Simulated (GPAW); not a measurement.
# KCl (Sylvite): what the settings do to the optical spectrum, part 2 of 2

Settings are changed, step by step, from a base run on KCl (Sylvite).

GPAW 26.7.0; DFT, PBE, plane-wave PAW (GPAW data sets), scalar-relativistic, RPA, optical limit.

So far, electronic dielectric constant ε∞, mean over x, y and z (by symmetry where fewer were run): step 3 (dielectric function, RPA) 2.17.

### 7. Scissors of 1.6 eV

File df.py:

```python
from gpaw.response.df import DielectricFunction

df = DielectricFunction('full.gpw', frequencies={'type': 'nonlinear', 'domega0': 0.03, 'omega2': 8},
                        ecut=50,
                        eta=0.15,
                        nbands=54,
                        eshift=1.6,
                        txt='df.txt')
for direction in ['x']:
    df.get_dielectric_function(xc='RPA', direction=direction, filename=f'df_{direction}.csv')
```

Command:

```console
$ OMP_NUM_THREADS=1 python df.py
```

The program printed:

```text
Using integrator: PointIntegrator
NonLinearFrequencyDescriptor(from 0.000 to 73.623 eV, 511 points)
Nonperiodic BCs:  [False False False]
Using integrator: PointIntegrator
NonLinearFrequencyDescriptor(from 0.000 to 73.623 eV, 511 points)
Nonperiodic BCs:  [False False False]

Calculating chi0 body with:
    Ground state adapter containing:
    Number of spins: 1
    Number of kpoints: 1000
    Number of irreducible kpoints: 47
    Number of completely occupied states: 8
    Number of partially occupied states: 8

    Linear response parametrization:
    q_c: [0.0, 0.0, 0.0]
[...]
Calculating chi0 optical extensions with:
    Ground state adapter containing:
    Number of spins: 1
    Number of kpoints: 1000
    Number of irreducible kpoints: 47
    Number of completely occupied states: 8
    Number of partially occupied states: 8

    Linear response parametrization:
    Number of frequency points: 511
    Planewave cutoff: 50.0
    Number of bands: 54
    Number of planewaves: 59
    Broadening (eta): 0.15
Integrating chi0 head and wings.

Symmetries of q_c:
    Direct symmetries (Uq -> q): 48
    Indirect symmetries (TUq -> q): 0
In total 48 allowed symmetries.

47 groups of equivalent kpoints. 95.3% reduction.

Integral kind: spectral function wings
```

Wall time 12 s (1 thread of Arm Neoverse V2, shared host); peak memory 0.29 GiB.

This step gave:

| Quantity | Value |
| --- | --- |
| electronic dielectric constant ε∞, mean over x, y and z (by symmetry where fewer were run) | 2.033 |
| main peak of Im epsilon, first axis | 9.623 eV |

The runs together. Im ε against photon energy; read off at these points:

```tsv
photon energy (eV)	base run	scissors of 1.6 eV
0.000	0	0
0.250	8.9e-4	5.3e-4
0.500	0.00178	0.00107
0.750	0.00270	0.00161
1.000	0.00366	0.00217
1.250	0.00465	0.00274
1.500	0.00571	0.00333
1.750	0.00685	0.00396
2.000	0.00808	0.00461
2.250	0.00945	0.00531
2.500	0.0110	0.00605
2.750	0.0127	0.00686
3.000	0.0147	0.00773
3.250	0.0170	0.00870
3.500	0.0199	0.00976
3.750	0.0234	0.0110
4.000	0.0279	0.0123
4.250	0.0339	0.0138
4.500	0.0429	0.0156
4.750	0.0579	0.0177
5.000	0.0928	0.0203
5.250	0.185	0.0234
5.500	0.415	0.0274
5.750	0.398	0.0327
6.000	0.626	0.0403
6.250	0.599	0.0522
6.500	0.696	0.0758
6.750	0.942	0.144
7.000	1.16	0.317
7.250	1.32	0.393
7.500	1.89	0.524
7.750	1.80	0.676
8.000	2.64	0.597
8.250	2.23	0.924
8.500	1.87	1.14
8.750	1.59	1.18
9.000	1.33	1.73
9.250	1.03	1.81
9.500	0.916	2.37
9.617	0.971	2.67
9.750	1.05	2.45
10.000	1.34	1.98
10.250	1.92	1.83
10.500	2.19	1.34
10.750	2.21	1.19
11.000	2.31	0.923
11.103	2.34	0.922
11.250	2.19	0.993
11.500	1.91	1.22
11.750	1.51	1.67
12.000	1.06	2.10
12.250	0.896	2.25
12.500	0.791	2.26
12.668	0.788	2.35
12.750	0.782	2.34
13.000	0.708	1.97
13.250	0.729	1.82
13.500	0.785	1.17
13.750	0.753	0.977
```

ε∞ goes from 2.17 to 2.03 and the main peak goes from 8.02 to 9.62 eV, at about the same cost with the bands' step included (this step alone took 12 s, against 12 s).

### 8. Scissors of 2 eV

df.py: that of step 7 with these lines changed.

```diff
@@ -6,3 +6,3 @@
                         nbands=54,
-                        eshift=1.6,
+                        eshift=2.0,
                         txt='df.txt')
```

Command:

```console
$ OMP_NUM_THREADS=1 python df.py
```

The program printed:

```text
Using integrator: PointIntegrator
NonLinearFrequencyDescriptor(from 0.000 to 73.623 eV, 511 points)
Nonperiodic BCs:  [False False False]
Using integrator: PointIntegrator
NonLinearFrequencyDescriptor(from 0.000 to 73.623 eV, 511 points)
Nonperiodic BCs:  [False False False]

Calculating chi0 body with:
    Ground state adapter containing:
    Number of spins: 1
    Number of kpoints: 1000
    Number of irreducible kpoints: 47
    Number of completely occupied states: 8
    Number of partially occupied states: 8

    Linear response parametrization:
    q_c: [0.0, 0.0, 0.0]
[...]
Calculating chi0 optical extensions with:
    Ground state adapter containing:
    Number of spins: 1
    Number of kpoints: 1000
    Number of irreducible kpoints: 47
    Number of completely occupied states: 8
    Number of partially occupied states: 8

    Linear response parametrization:
    Number of frequency points: 511
    Planewave cutoff: 50.0
    Number of bands: 54
    Number of planewaves: 59
    Broadening (eta): 0.15
Integrating chi0 head and wings.

Symmetries of q_c:
    Direct symmetries (Uq -> q): 48
    Indirect symmetries (TUq -> q): 0
In total 48 allowed symmetries.

47 groups of equivalent kpoints. 95.3% reduction.

Integral kind: spectral function wings
```

Run time: 12 s. Hardware: 1 thread; peak memory 0.29 GiB.

This step gave:

- electronic dielectric constant ε∞, mean over x, y and z (by symmetry where fewer were run): 2.005
- main peak of Im epsilon, first axis: 10.02 eV

The runs together. Table of Im ε by photon energy; read off at these points:

```tsv
photon energy (eV)	base run	scissors of 2 eV
0.00	0	0
0.50	0.00178	9.5e-4
1.00	0.00366	0.00193
1.50	0.00571	0.00297
2.00	0.00808	0.00409
2.50	0.0110	0.00534
3.00	0.0147	0.00678
3.50	0.0199	0.00848
4.00	0.0279	0.0106
4.50	0.0429	0.0132
5.00	0.0928	0.0167
5.50	0.415	0.0217
6.00	0.626	0.0296
6.50	0.696	0.0445
7.00	1.16	0.0948
7.50	1.89	0.416
8.00	2.64	0.629
8.50	1.87	0.705
9.00	1.33	1.16
9.50	0.916	1.89
10.00	1.34	2.63
10.50	2.19	1.89
11.00	2.31	1.33
11.10	2.34	1.27
11.50	1.91	0.925
12.00	1.06	1.35
12.50	0.791	2.20
13.00	0.708	2.33
13.08	0.685	2.36
13.50	0.785	1.95
```

ε∞ goes from 2.17 to 2.00 and the main peak goes from 8.02 to 10.0 eV, at about the same cost with the bands' step included (this step alone took 12 s, against 12 s).

The most distinct maxima of the Im ε (base run) lie at 8.03 and 11.10 eV, the highest at 8.03 eV. 

### 9. Runs side by side

Times include the step that made the bands; memory is that of the last step alone.

Times are for 1 thread of Arm Neoverse V2, shared host. Results by setting:

```tsv
no.	run	main peak of Im epsilon, first axis (eV)	electronic dielectric constant ε∞, mean over x, y and z (by symmetry where fewer were run)	time	memory (GiB)
1	dielectric function, RPA	8.019	2.171	1.8 min	0.29
2	scissors of 0.4 eV	8.415	2.132	1.8 min	0.29
3	scissors of 0.8 eV	8.820	2.097	1.8 min	0.29
4	scissors of 1.2 eV	9.222	2.064	1.8 min	0.29
5	scissors of 1.6 eV	9.623	2.033	1.8 min	0.29
6	scissors of 2 eV	10.02	2.005	1.8 min	0.29
```

### 10. What came out

```json
{"electronic dielectric constant ε∞, mean over x, y and z (by symmetry where fewer were run) (RPA)": "2.17", "main peak of Im epsilon, first axis": "8.02 eV"}
```

ε∞ moves most in “scissors of 2 eV” (-8 %), “scissors of 1.6 eV” (-6 %) and “scissors of 1.2 eV” (-5 %). On the mesh the gap is 5.19 eV and the least direct gap 5.19 eV. Excitons and phonon-assisted transitions are missing; PBE gaps are as a rule too small, which pulls the onset down and ε∞ up. The sum runs over mesh points, so small or evenly spaced maxima can still be ripples of the mesh.

[Machine, clock and banner lines and Python warnings are left out of the logs.]

[Logs are printed without paths, hosts, clocks, repeated set-up lines and the standing remarks that a program may print on its own settings, such as how far it seeks lower states.]

[Hosts, paths, dates, database ids (printed as entryN), source tags and the programs' standing remarks are cut or masked in the printed files.]
